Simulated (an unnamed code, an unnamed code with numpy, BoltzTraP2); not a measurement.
# Ga2O3: band edges, effective masses and transport

How do electrons and holes move in Ga2O3? Find the band edges, their curvature and the transport coefficients against doping.

Calculated with the unnamed code; DFT PBEsol, scalar-relativistic, plane waves, PAW.

Experimental background.

“Theoretical and experimental investigation of optical absorption anisotropy in beta-Ga2O3” (2015, arxiv:1511.02601) reports for Ga2O3, monoclinic beta, by polarised optical absorption, Tauc extrapolation (nominally undoped (-201) EFG wafer, 0.65 mm thick, 300 K): band gap (optical absorption edge, E parallel to [102]) 4.52 eV [Absorption onset of a 0.65 mm thick n-type (-201) wafer, a different sample from the E||c …].

“Cd acceptors in Ga2O3, an atomistic view” (2019, arxiv:1908.09569) quotes from earlier work for Ga2O3, beta, monoclinic (bulk crystal): effective mass (electron, conduction band minimum at Gamma) 0.28 m_e [literature value quoted in passing in the theory part; direction and method not stated].

## 1. The starting structure

It takes space group C2/m (No. 12, monoclinic). Conventional cell: a = 12.214 Å, b = 3.037 Å, c = 5.798 Å, α = 90.00°, β = 103.83°, γ = 90.00°. Nearest to Ga lie 4 O at 1.83 to 1.86 Å. Nearest to Ga lie 6 O at 1.94 to 2.07 Å. O has 3 Ga at 1.83 to 1.94 Å nearest. Nearest to O lie 4 Ga at 1.86 to 2.07 Å. Nearest to O lie 3 Ga at 1.83 to 1.94 Å. Farther neighbours and most contacts between anions are not listed.

## 2. A first look on a coarse mesh

A coarse mesh with broad smearing shows cheaply whether there is a gap and how far the cell is from rest. The later settings follow from it.

Contents of input.yaml:

```yaml
crystal:
  lattice:
    - [6.107, -1.51855, 0.0]
    - [6.107, 1.51855, 0.0]
    - [-1.385989, 0.0, 5.630009]
  atoms:
    - { symbol: Ga, position: [0.0905, 0.0905, 0.7946] }
    - { symbol: Ga, position: [0.9095, 0.9095, 0.2054] }
    - { symbol: Ga, position: [0.65866, 0.65866, 0.31402] }
    - { symbol: Ga, position: [0.34134, 0.34134, 0.68598] }
    - { symbol: O, position: [0.1645, 0.1645, 0.1098] }
    - { symbol: O, position: [0.8355, 0.8355, 0.8902] }
    - { symbol: O, position: [0.1733, 0.1733, 0.5632] }
    - { symbol: O, position: [0.8267, 0.8267, 0.4368] }
    - { symbol: O, position: [0.4959, 0.4959, 0.2566] }
    - { symbol: O, position: [0.5041, 0.5041, 0.7434] }
kpoints:
  mp_grid: { grid: [6, 6, 4] }
hamiltonian:
  xc: pbesol
scf:
  occupations: { method: gaussian, width: 0.05 }
output:
  forces: true
  stress: true
  eigenvalues: true
```

Launch:

```
> dft run input.yaml --threads 4 --pin off --max-ram 16384MiB --backend cpu --events-out ev --progress --plain --runs-dir out
```

Planned after this: run at the given cell; band mesh and path; locating the extrema; search between mesh points; curvature at the band edges; boltzmann transport at constant relaxation time; the same bands in BoltzTraP2; transport again, with the gap or the interpolation changed.

Before running: what should come out for the valence-band maximum?

Ga2O3 has an indirect gap of 2.30 eV at this level, from k = (-0.55, -0.45, 0.5) to Γ, with conductivity masses of 0.23 mₑ (from the curvature) for electrons and 3.4 mₑ for holes. The conduction valley is nearly isotropic. At 1e20 cm⁻³ and 300 K the power factor over τ is larger for holes, by a factor of 9.9; equal relaxation times are assumed, which favours heavy bands.

* gap: 2.303 eV, indirect
* valence-band maximum: k = (-0.55, -0.45, 0.5)
* conduction-band minimum: Γ
* electron masses (mₑ): 0.224, 0.233, 0.245
* hole masses (mₑ): 2.96, 3.12, 4.24
* hole valleys: 2
* Seebeck coefficient at 300 K, p-type 1e19 cm⁻³ (x, y, z): 555, 544, 578 µV/K

BoltzTraP2 and the finer own interpolation differ by 0 µV/K in the median over 18 shared points, 1 at most. Between 1e17 and 1e18 cm⁻³ the Seebeck coefficient of holes falls by 198 µV/K, the (k/e) ln 10 = 198 µV/K a decade of a non-degenerate gas. At 300 K and 1e18 cm⁻³ the holes give a Lorenz number of 1.54e-8 V²/K², against 1.86e-8 for one parabolic band: bands that are flat along one direction or narrow against kT pull it down (1.49e-8 in two dimensions). Semilocal functionals usually give gaps that are too small, and light masses that are too light along with them. Spin–orbit coupling is left out, which can shift and split bands of the heavier elements. The cell is held at the given size, where this functional leaves a pressure of 1.9 GPa; gaps, masses and elastic constants belong to that cell. Heavy hole masses rest on level differences of a few meV, which the changing plane-wave count disturbs at this cutoff; they can be off by a quarter.

Computed beside measured:

| quantity | measured | PBEsol |
| --- | --- | --- |
| band gap (least gap) (eV) | 4.52 | 2.30 (-2.22 eV) |
| effective mass (band mass at the minimum) (m_e) | 0.28 | 0.23 (-16.8 %) |

Measured values from arxiv:1511.02601 (2015) and arxiv:1908.09569 (2019).

Verdict: The band gap is off by -2.22 eV: a clear miss. Local and semilocal functionals usually give gaps below the measured ones. An optical gap can lie under the band gap by the exciton's binding. Zero-point and thermal motion shift the measured gap. The effective mass is off by -16.8 %: fair agreement.

Measured cost of this study's runs, whether or not they are used above (PBEsol, Ga2O3, 10 atoms), all on 4 threads of Arm Neoverse V1, shared host:

| program | run | k-mesh | cutoff | dense mesh | runs | wall time |
| --- | --- | --- | --- | --- | --- | --- |
| unnamed code | SCF | 6×6×4 | 420 eV | – | 1 | 4.2 s |
| unnamed code | relaxation of atoms | 10×10×6 | 420 eV | – | 1 | 1.7 min |
| unnamed code | SCF, dense-mesh levels and bands, from a saved state | 10×10×6 | 420 eV | 12×12×8 | 1 | 34 s |
| unnamed code | SCF and states at listed k-points, from a saved state | 10×10×6 | 420 eV | – | 3 | 15 to 23 s each |
| BoltzTraP2 | BoltzTraP2 interpolation and integration | – | – | 12×12×8 | 1 | 5.1 s |

Each time is that of one step. Some steps read the files of earlier runs, which need not all be listed here.

[Launcher and loader lines and one remark on files are left out of these logs.]

[Logs are printed without paths, hosts, clocks, repeated set-up lines and the standing remarks that a program may print on its own settings, such as how far it seeks lower states.]

[Hosts, paths, dates, database ids (printed as entryN), source tags and the programs' standing remarks are cut or masked in the printed files.]
